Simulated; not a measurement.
## Te_O (+1) in a 96-atom cell of SiO2 (P4_2/mnm)

How does the lattice of SiO2 (P4_2/mnm) respond to Te_O at charge +1, and which states lie at the filling edge? The model is a cell of 96 host atoms with 1 O taken out and 1 Te put in.

Program: an electronic-structure code. Level of theory: plane-wave PAW DFT, r2SCAN; relaxation and single points of a defect supercell at fixed charge in a uniform background. Results are calculated unless marked as measured.

**1. The structure**

The cell holds 96 atoms: 32 Si, 63 O and 1 Te. Cell: a = 9.926 Å, b = 9.926 Å, c = 11.836 Å, α = 53.4°, β = 53.4°, γ = 73.2°. It derives from SiO2 (space group P4_2/mnm). Nearest the centre at fractional (0.528, 0.722, 0.375): Te81 at 0.00 Å, Si74 at 1.76 Å, Si85 at 1.76 Å, Si28 at 1.81 Å, O83 at 2.30 Å, O44 at 2.53 Å, O53 at 2.53 Å, O30 at 2.53 Å. The cell carries charge +1.

Screening for the image-charge correction: ε∞ = (3.41, 3.41, 3.58), ε0 = (11.60, 11.60, 9.01), computed on the host (DFPT, PBEsol, on the r2SCAN cell), and a cell off the functional's own equilibrium shifts the ionic part.

The cell's shortest repeat is 9.9 Å.

The total moment is held at 1 μB.

**2. Geometry, r2SCAN**

Random displacements of about 0.05 Å break the site symmetry at the start, so that the relaxation can reach a distorted minimum if there is one. Forces are taken at one point at (¼, ¼, ¼). The cell holds 1 electron fewer than the neutral one, with a uniform background that keeps it neutral on the whole. The electron count is odd, so at least one spin is unpaired; this run locks the moment at 1 μB.

qp1_M1.relax/input.yaml

```yaml
crystal:
  lattice:
    - [0.0, 4.18479536, 2.66840475]
    - [4.18479536, 0.0, 2.66840475]
    - [4.18479536, 4.18479536, 0.0]
  atoms:
    - { symbol: Si, position: [0.0, 0.0, 0.0] }
    - { symbol: Si, position: [0.5, 0.5, 0.5] }
    - { symbol: Si, position: [0.25, 0.25, 0.25] }
    - { symbol: Si, position: [0.75, 0.75, 0.75] }
    - { symbol: O, position: [0.0, 0.0, 0.30610335] }
    - { symbol: O, position: [0.5, 0.5, 0.80610335] }
    - { symbol: O, position: [0.0, 0.0, 0.69389665] }
    - { symbol: O, position: [0.5, 0.5, 0.19389665] }
    - { symbol: O, position: [0.05610335, 0.44389665, 0.75] }
    - { symbol: O, position: [0.55610335, 0.94389665, 0.25] }
    - { symbol: O, position: [0.44389665, 0.05610335, 0.75] }
    - { symbol: O, position: [0.94389665, 0.55610335, 0.25] }
  supercell: [2, 2, 2]
  defects: [{ substitution: { at: 80, symbol: Te } }]
total_charge: 1
basis:
  ecutwfc: 500
  xc_grid: 2
hamiltonian:
  xc: r2scan
  pseudopotentials: { kind: paw, paw: { folder: soft_1 } }
kpoints:
  mp_grid: { grid: [1, 1, 1], shift: [0.25, 0.25, 0.25] }
magnetization:
  spin_polarized: true
  initial_magnetization: 1
  spin_locking: { lock_magnetization: hard }
scf:
  occupations: { method: fixed }
  max_iter: 60
output:
  forces: true
  charged_corrections: { epsilon: [3.41, 3.41, 3.58], static_epsilon: [11.6, 11.6, 9.01] }
relax:
  f_tol: 0.02
  max_steps: 80
  random_displacement: { amplitude: 0.05, seed: 3461 }
checkpoint:
  write: "../qp1_M1.relax.run"
  compress: false
  write_wavefunctions: true
  write_every: 100000
```

On the command line:

```
$ dft run input.yaml --threads 8 --pin off --max-ram 22609MiB --backend cpu --events-out ev --progress --plain --runs-dir out
```

Numbers of over 12 decimals in the logs are rounded to 6 here.

The program printed:

```text
[... repeated set-up lines and file paths are left out, and long positions are rounded to six places ...]
Warning: This run holds its total moment fixed (magnetization.spin_locking.lock_magnetization: hard) and mixes its density by anderson or broyden (scf.mixing.algorithm, typed or taken by auto). [...]
Engine: dft, aarch64-unknown-linux-gnu
Pseudopotentials: kind: paw
Pseudopotential: Si, paw, valence charge 4, recommended cutoff 500 eV (meta_gga), soft_1/Si.paw
Pseudopotential: O, paw, valence charge 6, recommended cutoff 500 eV (meta_gga), soft_1/O.paw
Pseudopotential: Te, paw, valence charge 16, recommended cutoff 500 eV (meta_gga), soft_1/Te.paw
Functional definition: r2SCAN
  parameter k0 = 0.174
  parameter k1 = 0.065
  parameter a1 = 4.9479
  exchange = r2scan_x(k0 = k0, k1 = k1, a1 = a1)
  correlation = r2scan_c
Crystal: 96 atoms, lattice volume = 747.688 Å³
Basis set: ecut = 500 eV, 18959 PW (Γ), exchange–correlation on 150×150×180 points (8 copies of the dense FFT grid, shifted against one another)
Bands: 357, of which v1, the nominal top of the filled ones, is band 261 counted from 1 (260 counted from 0)
Symmetry: 1 space group operations
k-points: 1
Non-local potential: Si, projectors of the file, l = 0: 2, l = 1: 2, l = 2: 1
Non-local potential: O, projectors of the file, l = 0: 2, l = 1: 2, l = 2: 1
Non-local potential: Te, projectors of the file, l = 0: 2, l = 1: 2, l = 2: 2, l = 3: 1
PAW form: soft (Blöchl's): semilocal exchange-correlation on the pseudo side does not see the compensation charge
PAW frozen core: Si, regenerated for the run's functional (the file was generated under x = pbe(κ = 0.804, μ = 0.219515), c = pbe(β = 0.066725))
PAW frozen core: O, regenerated for the run's functional (the file was generated under x = pbe(κ = 0.804, μ = 0.219515), c = pbe(β = 0.066725))
PAW frozen core: Te, regenerated for the run's functional (the file was generated under x = pbe(κ = 0.804, μ = 0.219515), c = pbe(β = 0.066725))
PAW one-centre angular grid: Si, 302 points (default); XC on 160 Gauss nodes
PAW one-centre angular grid: O, 302 points (default); XC on 160 Gauss nodes
PAW one-centre angular grid: Te, 590 points (default); XC on 160 Gauss nodes
Initial density: superposition of atomic densities (chi_scale 0.1, normalization cell, long waves kept (reshape's long-wave potential 0.72 eV rms))
Starting moments: Σ|m| = 1 μB on 96 of 96 sites
Initial wavefunctions: pseudopotential atomic-orbital guess
Functional: x = r2scan, c = r2scan; τ floored in thin density (d = 2e-4 eV/Å³)
SCF iter   1: F=—  HF=-63376.101383 eV  |F-HF|=—  |Δ(HF+E_count)|=         —  Δρ=7.36e-2 (↑7.36e-2 ↓7.21e-2)  dr2=1.52e2  dr2_τ=4.30e0  dr2_m=3.26e-2  M=1.000 μB ∫|m|=1.012 μB  β_m=1.20  ethr=3.10e-3  ⟨swp⟩=8.0  Hψ=2730  notcnv=0  defer=188
preconditioner: auto → Resta (q_TF=auto, 2.569 Å⁻¹)  ε∞=3.2  [insulator: Δε(μ)=0.396 eV  Ē_g=20.664 eV  n_scr=200 (ndim 8)  ℏωp=30.7 eV  f_vac=0.000  ε∞_Penn≈3.2]
spin=Collinear: Resta preconditioning applied to the charge; magnetization (m = ρ↑ − ρ↓) channel mixes plain (no charge-response kernel on spin).
SCF iter   2: F=—  HF=-63355.311855 eV  |F-HF|=—  |Δ(HF+E_count)|=    2.08e1  Δρ=4.11e-2 (↑4.11e-2 ↓4.09e-2)  dr2=5.23e1  dr2_τ=4.08e-1  dr2_m=1.51e-3  M=1.000 μB ∫|m|=1.170 μB  β_m=1.20  ethr=3.10e-3  ⟨swp⟩=4.0  Hψ=1281  notcnv=0  defer=188  κ⁻¹=1.0e0(r=1)
SCF iter   3: F=—  HF=-63350.521171 eV  |F-HF|=—  |Δ(HF+E_count)|=    4.79e0  Δρ=1.94e-2 (↑1.86e-2 ↓1.94e-2)  dr2=5.10e0  dr2_τ=9.57e-2  dr2_m=9.36e-2  M=1.000 μB ∫|m|=1.279 μB  β_m=1.20  ethr=3.10e-3  ⟨swp⟩=4.5  Hψ=1825  notcnv=0  defer=188  κ⁻¹=8.5e-2(r=2)
SCF iter   4: F=—  HF=-63351.131563 eV  |F-HF|=—  |Δ(HF+E_count)|=   6.10e-1  Δρ=1.28e-2 (↑1.28e-2 ↓1.27e-2)  dr2=1.75e0  dr2_τ=4.96e-2  dr2_m=7.64e-3  M=1.000 μB ∫|m|=1.217 μB  β_m=1.20  ethr=9.78e-4  ⟨swp⟩=3.5  Hψ=1026  notcnv=0  defer=189  κ⁻¹=1.0e-2(r=3)
SCF iter   5: F=—  HF=-63351.389331 eV  |F-HF|=—  |Δ(HF+E_count)|=   2.58e-1  Δρ=4.72e-3 (↑4.72e-3 ↓4.62e-3)  dr2=2.83e-1  dr2_τ=6.87e-3  dr2_m=7.16e-3  M=1.000 μB ∫|m|=1.182 μB  β_m=1.20  ethr=3.36e-4  ⟨swp⟩=3.0  Hψ=1056  notcnv=0  defer=189  κ⁻¹=3.4e-3(r=4)
SCF iter   6: F=—  HF=-63351.468032 eV  |F-HF|=—  |Δ(HF+E_count)|=   7.87e-2  Δρ=1.19e-3 (↑1.04e-3 ↓1.19e-3)  dr2=2.44e-2  dr2_τ=5.42e-4  dr2_m=6.09e-4  M=1.000 μB ∫|m|=1.168 μB  β_m=1.20  ethr=5.44e-5  ⟨swp⟩=3.5  Hψ=994  notcnv=0  defer=189  κ⁻¹=5.5e-4(r=5)
SCF iter   7: F=—  HF=-63351.471308 eV  |F-HF|=—  |Δ(HF+E_count)|=   3.28e-3  Δρ=5.11e-4 (↑5.11e-4 ↓4.67e-4)  dr2=4.55e-3  dr2_τ=1.25e-4  dr2_m=9.22e-5  M=1.000 μB ∫|m|=1.162 μB  β_m=1.20  ethr=4.68e-6  ⟨swp⟩=3.5  Hψ=1056  notcnv=0  defer=189  κ⁻¹=4.6e-5(r=6)
SCF iter   8: F=—  HF=-63351.471934 eV  |F-HF|=—  |Δ(HF+E_count)|=   6.26e-4  Δρ=2.55e-4 (↑2.49e-4 ↓2.55e-4)  dr2=1.04e-3  dr2_τ=2.77e-5  dr2_m=1.12e-5  M=1.000 μB ∫|m|=1.161 μB  β_m=1.20  ethr=8.72e-7  ⟨swp⟩=2.5  Hψ=1240  notcnv=0  defer=189  κ⁻¹=8.1e-6(r=7)
SCF iter   9: F=—  HF=-63351.472055 eV  |F-HF|=—  |Δ(HF+E_count)|=   1.21e-4  Δρ=9.97e-5 (↑9.97e-5 ↓9.96e-5)  dr2=1.76e-4  dr2_τ=3.73e-6  dr2_m=2.41e-6  M=1.000 μB ∫|m|=1.162 μB  β_m=1.20  ethr=1.99e-7  ⟨swp⟩=2.0  Hψ=1054  notcnv=0  defer=189  κ⁻¹=2.0e-6(r=8)
SCF iter  10: F=—  HF=-63351.472097 eV  |F-HF|=—  |Δ(HF+E_count)|=   4.12e-5  Δρ=4.64e-5 (↑4.37e-5 ↓4.64e-5)  dr2=4.49e-5  dr2_τ=6.99e-7  dr2_m=4.45e-7  M=1.000 μB ∫|m|=1.162 μB  β_m=1.20  ethr=3.37e-8  ⟨swp⟩=2.0  Hψ=985  notcnv=0  defer=189  κ⁻¹=3.4e-7(r=8)
SCF iter  11: F=—  HF=-63351.472098 eV  |F-HF|=—  |Δ(HF+E_count)|=   1.17e-6  Δρ=1.58e-5 (↑1.57e-5 ↓1.58e-5)  dr2=5.44e-6  dr2_τ=9.80e-8  dr2_m=1.04e-7  M=1.000 μB ∫|m|=1.161 μB  β_m=1.20  ethr=1.92e-9  ⟨swp⟩=2.5  Hψ=2210  notcnv=0  κ⁻¹=2.8e-6(r=8)
SCF iter  12: F=-63351.472098 eV  HF=-63351.472098 eV  |F-HF|=4.76e-8  |Δ(HF+E_count)|=   3.43e-7  Δρ=6.91e-6 (↑6.79e-6 ↓6.91e-6)  dr2=6.86e-7  dr2_τ=1.95e-8  dr2_m=5.64e-9  M=1.000 μB ∫|m|=1.161 μB  ethr=1.04e-9  ⟨swp⟩=3.0  Hψ=1757  notcnv=0
SCF 1 converged in 12 iterations: F = -63351.472098 eV  dr2 = 6.86e-7
  greatest PAW one-centre occupation: 1.002 electrons in one spin orbital (limit 2), on the Te atom at site 80 (counted from 0), in its partial waves of l = 2
relax step   1: F+E_penalty+E_count = -63351.47209815 eV  Δ(F+E_penalty+E_count) = +0.000e0 eV  max|allowed force component| = 2.850e1 eV/Å  Δτ_max = 0.0000 Å  (12 SCF iters, dr2 threshold 1.00e-5 eV, accepted)
[... the SCF cycles and remarks between the steps are left out from here to the last step ...]
[...]
relax step   8: F+E_penalty+E_count = -63373.20775225 eV  Δ(F+E_penalty+E_count) = -4.483e-3 eV  max|allowed force component| = 9.952e-2 eV/Å  Δτ_max = 0.0181 Å  (7 SCF iters, dr2 threshold 5.85e-6 eV, accepted)
relax step   9: F+E_penalty+E_count = -63373.20889512 eV  Δ(F+E_penalty+E_count) = -1.143e-3 eV  max|allowed force component| = 1.367e-2 eV/Å  Δτ_max = 0.0042 Å  (6 SCF iters, dr2 threshold 2.13e-6 eV, accepted)
iter 1 solved again at ethr=5.64e-11 eV; its pass at ethr=3.10e-3 eV (dr2=2.94e-7 eV) is discarded
SCF iter   1: F=—  HF=-63373.208895 eV  |F-HF|=—  |Δ(HF+E_count)|=         —  Δρ=4.18e-6 (↑4.09e-6 ↓4.18e-6)  dr2=2.94e-7  dr2_τ=5.97e-9  dr2_m=4.75e-9  M=1.000 μB ∫|m|=1.161 μB  β_m=1.20  ethr=5.64e-11  ⟨swp⟩=1.0  Hψ=1602  notcnv=0  defer=184
SCF iter   2: F=—  HF=-63373.208895 eV  |F-HF|=—  |Δ(HF+E_count)|=   2.61e-8  Δρ=2.89e-6 (↑2.89e-6 ↓2.87e-6)  dr2=1.48e-7  dr2_τ=3.13e-9  dr2_m=1.78e-10  M=1.000 μB ∫|m|=1.161 μB  β_m=1.20  ethr=5.64e-11  ⟨swp⟩=2.0  Hψ=724  notcnv=0  defer=184  κ⁻¹=1.0e0(r=1)
SCF iter   3: F=—  HF=-63373.208895 eV  |F-HF|=—  |Δ(HF+E_count)|=   4.38e-8  Δρ=1.20e-6 (↑1.20e-6 ↓1.17e-6)  dr2=2.57e-8  dr2_τ=6.08e-10  dr2_m=5.28e-10  M=1.000 μB ∫|m|=1.161 μB  β_m=1.20  ethr=1.92e-11  ⟨swp⟩=4.0  Hψ=1766  notcnv=0  κ⁻¹=9.2e-2(r=2)
SCF iter   4: F=-63373.208895 eV  HF=-63373.208895 eV  |F-HF|=1.18e-9  |Δ(HF+E_count)|=   1.29e-8  Δρ=5.20e-7 (↑4.91e-7 ↓5.20e-7)  dr2=5.13e-9  dr2_τ=9.64e-11  dr2_m=9.35e-11  M=1.000 μB ∫|m|=1.161 μB  ethr=4.94e-12  ⟨swp⟩=3.0  Hψ=1437  notcnv=0
SCF 10 converged in 4 iterations: F = -63373.208895 eV  dr2 = 5.13e-9
relax step  10: F+E_penalty+E_count = -63373.20889520 eV  Δ(F+E_penalty+E_count) = -7.244e-8 eV  max|allowed force component| = 1.368e-2 eV/Å  Δτ_max = 0.0000 Å  (4 SCF iters, accepted)
NSCF: frozen V_eff on 1 k-points
the band table was solved once a step of the walk had ended and its energy, with any forces and stress, was formed, with the checks that follow a solve (3557 applications of the Hamiltonian). They found nothing against the state; [...]
iter 1 solved again at ethr=1.00e-12 eV; its pass at ethr=3.10e-3 eV (dr2=5.13e-9 eV) is discarded
SCF iter   1: F=—  HF=-63373.208895 eV  |F-HF|=—  |Δ(HF+E_count)|=         —  Δρ=5.18e-7 (↑4.91e-7 ↓5.18e-7)  dr2=5.09e-9  dr2_τ=9.64e-11  dr2_m=9.34e-11  M=1.000 μB ∫|m|=1.161 μB  β_m=1.20  ethr=1.00e-12  ⟨swp⟩=2.0  Hψ=2493  notcnv=0
SCF iter   2: F=-63373.208895 eV  HF=-63373.208895 eV  |F-HF|=1.06e-9  |Δ(HF+E_count)|=  8.15e-10  Δρ=3.51e-7 (↑3.51e-7 ↓3.46e-7)  dr2=2.63e-9  dr2_τ=5.00e-11  dr2_m=3.32e-12  M=1.000 μB ∫|m|=1.161 μB  ethr=1.00e-12  ⟨swp⟩=2.0  Hψ=1241  notcnv=0
SCF 11 converged in 2 iterations: F = -63373.208895 eV  dr2 = 2.63e-9
NSCF: frozen V_eff on 1 k-points
the band table was solved once a step of the walk had ended and its energy, with any forces and stress, was formed, with the checks that follow a solve (2299 applications of the Hamiltonian). They found nothing against the state; [...]
SCF converged after 2 iterations
Stability not checked: this state was not tested for a lower state beside it, because the mixer in use, unlike msr1, does not test its closes by its own steps (another_mixer; see scf.mixing.algorithm and scf.lower_state_search)
Magnetization: 1.0000 μB (261.0000 up, 260.0000 down)
Absolute magnetization: 1.1615 μB (∫|ρ↑−ρ↓|, with the PAW one-centre terms)
Spin contamination: 0.0048 ħ² per cell (⟨S²⟩ above its minimum at these occupations)
Per-site moments (μB) at R_I (Å): [(-4.508450324752366e-5, 0.700706), (-7.892942249850283e-6, 0.700581), (-2.201149082096171e-6, 0.719320), [... 93 left out ...]
Free energy (F): -63373.208895 eV
Harris-Foulkes:  -63373.208895 eV  (|F-HF|=1.06e-9)
Internal energy: -63373.208895 eV  (E = F + TS)
E sigma→0 (E₀):  -63373.208895 eV
Fermi energy:    12.292440 (↑ 12.292440, ↓ 11.414949) eV
--- Per-component energies (eV) ---
  E_band       = 637.192436
  E_kinetic    = 12733.666747
  E_local      = -20166.423057  (includes V_loc(G=0)·N_el)
  E_nonlocal   = 3955.833677
  E_hartree    = 7691.529839
  E_xc         = -6401.028042
  E_vxc        = -8370.551470  (∫ρ·V_xc dr)
  E_paw        = -31736.456389  (= ΣΔE_a)
  E_vpaw       = -3394.948623  (= ΣTr[D̂ρ^β])
  E_aug_tail   = 0.019184  (compensation charges beyond the density's cutoff)
  E_vtau       = 496.536235  (kinetic-family band-sum trace: ∫τ·v_τ [+ j·A + Jᵃ·Aᵃ] dr)
  E_ewald      = -29446.177578
  E_core_change = -4.173276  (= ΣΔE_core)
  E_smearing   = -0.000000  (= −TS)
  E_closure    = 0.000000  (closes the sum)
  E_deformation_potential = 19.684561  (in the stress; not in F)
  Σ components = -63373.208895   (vs F -63373.208895, Δ=0.00e0)
--- Forces (eV/Å), atoms counted from 1 ---
  atom   1  Si     0.00003097    -0.00384837    -0.01278514
  atom   2  Si    -0.00298025     0.00095305     0.00553019
  [... 25 atoms left out ...]
  atom  28  Si    -0.00310924     0.00742213    -0.00253274
  [... 1 atom left out ...]
  atom  30  O     -0.00161154     0.00356217     0.00416006
  [... 22 atoms left out ...]
  atom  53  O     -0.00027593     0.00321167    -0.00337329
  [... 20 atoms left out ...]
  atom  74  Si     0.00275126     0.00554211    -0.00065896
  [... 3 atoms left out ...]
  atom  78  O     -0.00350585    -0.00115702     0.00384561
  atom  79  O     -0.00100346     0.00169247    -0.00203616
  atom  80  O     -0.00227088     0.00079389     0.00310859
  atom  81  Te     0.00708278    -0.00598845     0.00081309
  [... 1 atom left out ...]
  atom  83  O     -0.00190674     0.00197275    -0.00060439
  [... 1 atom left out ...]
  atom  85  Si     0.00056829     0.00390792    -0.00241550
  [... 11 atoms left out ...]
  max |Σ_I F_I| component: 8.26e-3 eV/Å
--- Charged-cell corrections in eV (Makov–Payne, q = +1.000 e, ε = [11.600, 11.600, 9.010]) ---
  F (periodic)     = -63373.208895  (uncorrected; the corrections below are reported, never added to it)
  E_corr1          = +0.214881  (monopole, q²α_M/2ε̄L, of the cell on which ε is isotropic)
  F Makov-Payne    = -63372.994014  (F + E_corr1; no measured alignment; for a localised charge, not one spread in a band: unchecked)
  no potential alignment in this run, which stands beside a crystal: run the host's input off dft write-host-input, and read the two finished runs by dft place-levels (neither reads a slab, a wire or a sheet, whose cell leaves a vacuum)
--- Band table (eV) ---
  k-point 0 ↑: bands = ["-25.4961", "-25.4631", "-25.3837", "-25.3628", [... 349 left out ...] "24.3188", "24.3904", "24.4276", "24.4452"]
  k-point 0 ↓: bands = ["-25.3582", "-25.3266", "-25.2967", "-25.2281", [... 349 left out ...] "24.3353", "24.4032", "24.4367", "24.4628"]
--- Relaxed structure (10 steps of the walk, 10 accepted, 0 SCFs on fresh bases) ---
  F+E_penalty+E_count = -63373.20889520 eV   max|allowed force component| = 1.368e-2 eV/Å
  atoms:
    - { symbol: Si, position: [0.002876, 0.005651, -0.003604] }
    - { symbol: Si, position: [0.245659, 0.262425, 0.245706] }
    [... 25 atoms left out ...]
    - { symbol: Si, position: [0.337494, 0.912145, 0.364377] }
    [... 1 atom left out ...]
    - { symbol: O, position: [0.234197, 0.758156, 0.405659] }
    [... 22 atoms left out ...]
    - { symbol: O, position: [0.491457, 0.015257, 0.148480] }
    [... 20 atoms left out ...]
    - { symbol: Si, position: [0.787360, 0.744264, 0.223835] }
    [... 3 atoms left out ...]
    - { symbol: O, position: [0.765843, 0.739765, 0.405871] }
    - { symbol: O, position: [0.503345, 0.491456, 0.346557] }
    - { symbol: O, position: [0.757589, 0.746168, 0.092501] }
    - { symbol: Te, position: [0.515832, 0.732985, 0.406041] }
    [... 1 atom left out ...]
    - { symbol: O, position: [0.733276, 0.516102, 0.370134] }
    [... 1 atom left out ...]
    - { symbol: Si, position: [0.505298, 0.461943, 0.505007] }
    [... 11 atoms left out ...]
```

Wall time 4.5 min (8 threads of Arm Neoverse V2, shared host); peak memory 4.4 GiB.

Step by step:

| step | energy less that of the first step (eV) | largest force component (eV/Å) |
| --- | --- | --- |
| 1 | 0.0000 | 28.4957 |
| 2 | -13.5017 | 13.2104 |
| 3 | -20.4186 | 5.6554 |
| 4 | -21.6512 | 0.7823 |
| 5 | -21.6566 | 0.4608 |
| 6 | -21.7074 | 0.3559 |
| 7 | -21.7312 | 0.1650 |
| 8 | -21.7357 | 0.0995 |
| 9 | -21.7368 | 0.0137 |
| 10 | -21.7368 | 0.0137 |

The atoms that moved most (Å, from the sites as typed, ahead of the random displacement, the mean shift of all atoms taken out):

| atom | dx | dy | dz | length |
| --- | --- | --- | --- | --- |
| Si28 | 0.222 | -0.404 | 0.001 | 0.461 |
| Te81 | 0.352 | 0.156 | -0.004 | 0.385 |
| Si85 | -0.276 | 0.085 | -0.172 | 0.336 |
| Si74 | -0.267 | 0.092 | 0.171 | 0.330 |
| O44 | 0.159 | -0.140 | -0.080 | 0.227 |
| O55 | 0.158 | -0.140 | 0.079 | 0.225 |
| O11 | 0.134 | -0.155 | 0.000 | 0.205 |
| O78 | -0.062 | 0.155 | 0.033 | 0.170 |

The largest force component ends at 0.0137 eV/Å, within the tolerance of 0.02 eV/Å. The energy fell by 21.74 eV, counted from the randomly displaced start.

Neighbours of Te81 at the end:

| atom | distance (Å) |
| --- | --- |
| Si28 | 2.171 |
| Si85 | 2.209 |
| Si74 | 2.210 |
| O44 | 2.486 |
| O55 | 2.489 |
| O89 | 2.493 |
| O78 | 2.501 |
| O48 | 2.602 |
| O83 | 2.605 |

(Continued in part 2 of 2.)

[Logs are printed without paths, hosts, clocks, repeated set-up lines and the standing remarks that a program may print on its own settings, such as how far it seeks lower states.]

[Hosts, paths, dates, database ids (printed as entryN), source tags and the programs' standing remarks are cut or masked in the printed files.]

[A defect's name tells the site on which it was built; relaxed atoms can leave that site.]

[For some hosts the program warned that the k-mesh of the response run may be too coarse for force constants and the static dielectric constant; such warnings are not shown here.]
